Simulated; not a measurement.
Two G0W0 runs on LiF (Griceite).

It takes space group Fm-3m (No. 225, cubic). Conventional cell: a = 4.028 Å, b = 4.028 Å, c = 4.028 Å, α = 90.00°, β = 90.00°, γ = 90.00°. Li has 6 F at 2.01 Å nearest. Nearest to F lie 6 Li at 2.01 Å. Farther neighbours and most contacts between anions are not listed.

```
Li F
1.0
     0.00000    2.01400    2.01400
     2.01400    0.00000    2.01400
     2.01400    2.01400    0.00000
Li F
1 1
Direct
  0.00000 0.00000 0.00000
  0.50000 0.50000 0.50000
```

The cell and positions come from the Crystallography Open Database and are kept as given unless a step says otherwise.

The first (start PBE, 6×6×6 mesh, 104 empty bands, screening to 200 eV, PAW set soft_1 files; 1 × NVIDIA H100 80GB HBM3 (shared by 6 runs) with 3 threads of AMD EPYC 7R13 (Zen 3), shared host) gave, on its mesh: starting gap 9.09 eV, G0W0 gap 13.41 eV, RPA ε∞ (mean) 1.97, 9.3 s.

The second changes empty bands from 104 to 17 and screening cutoff (eV) from 200.0 to 60. What does it give?

It gave: starting gap 9.09 eV, G0W0 gap 13.33 eV, RPA ε∞ (mean) 1.98, 14 s. The G0W0 gap moves by −0.07 eV, +0.00 eV from the start and −0.07 eV from the correction. Σc changes by +0.15 eV at the valence top and +0.07 eV at the conduction bottom, and Σx − Vxc between them by +0.00 eV.

Limits: not at the basis limit.

[Paths, hosts, dates, memory and timing lines, banners, echoed tables and standing remarks are left out of the program output.]

[Logs are printed without paths, hosts, clocks, repeated set-up lines and the standing remarks that a program may print on its own settings, such as how far it seeks lower states.]

[Runs of the session that timed out or met a known fault of the program may be left out.]

[Cells called generated may have been cut or substituted from an entry of the Crystallography Open Database or the Materials Project.]

[Hosts, paths, dates, database ids (printed as entryN), source tags and the programs' standing remarks are cut or masked in the printed files.]
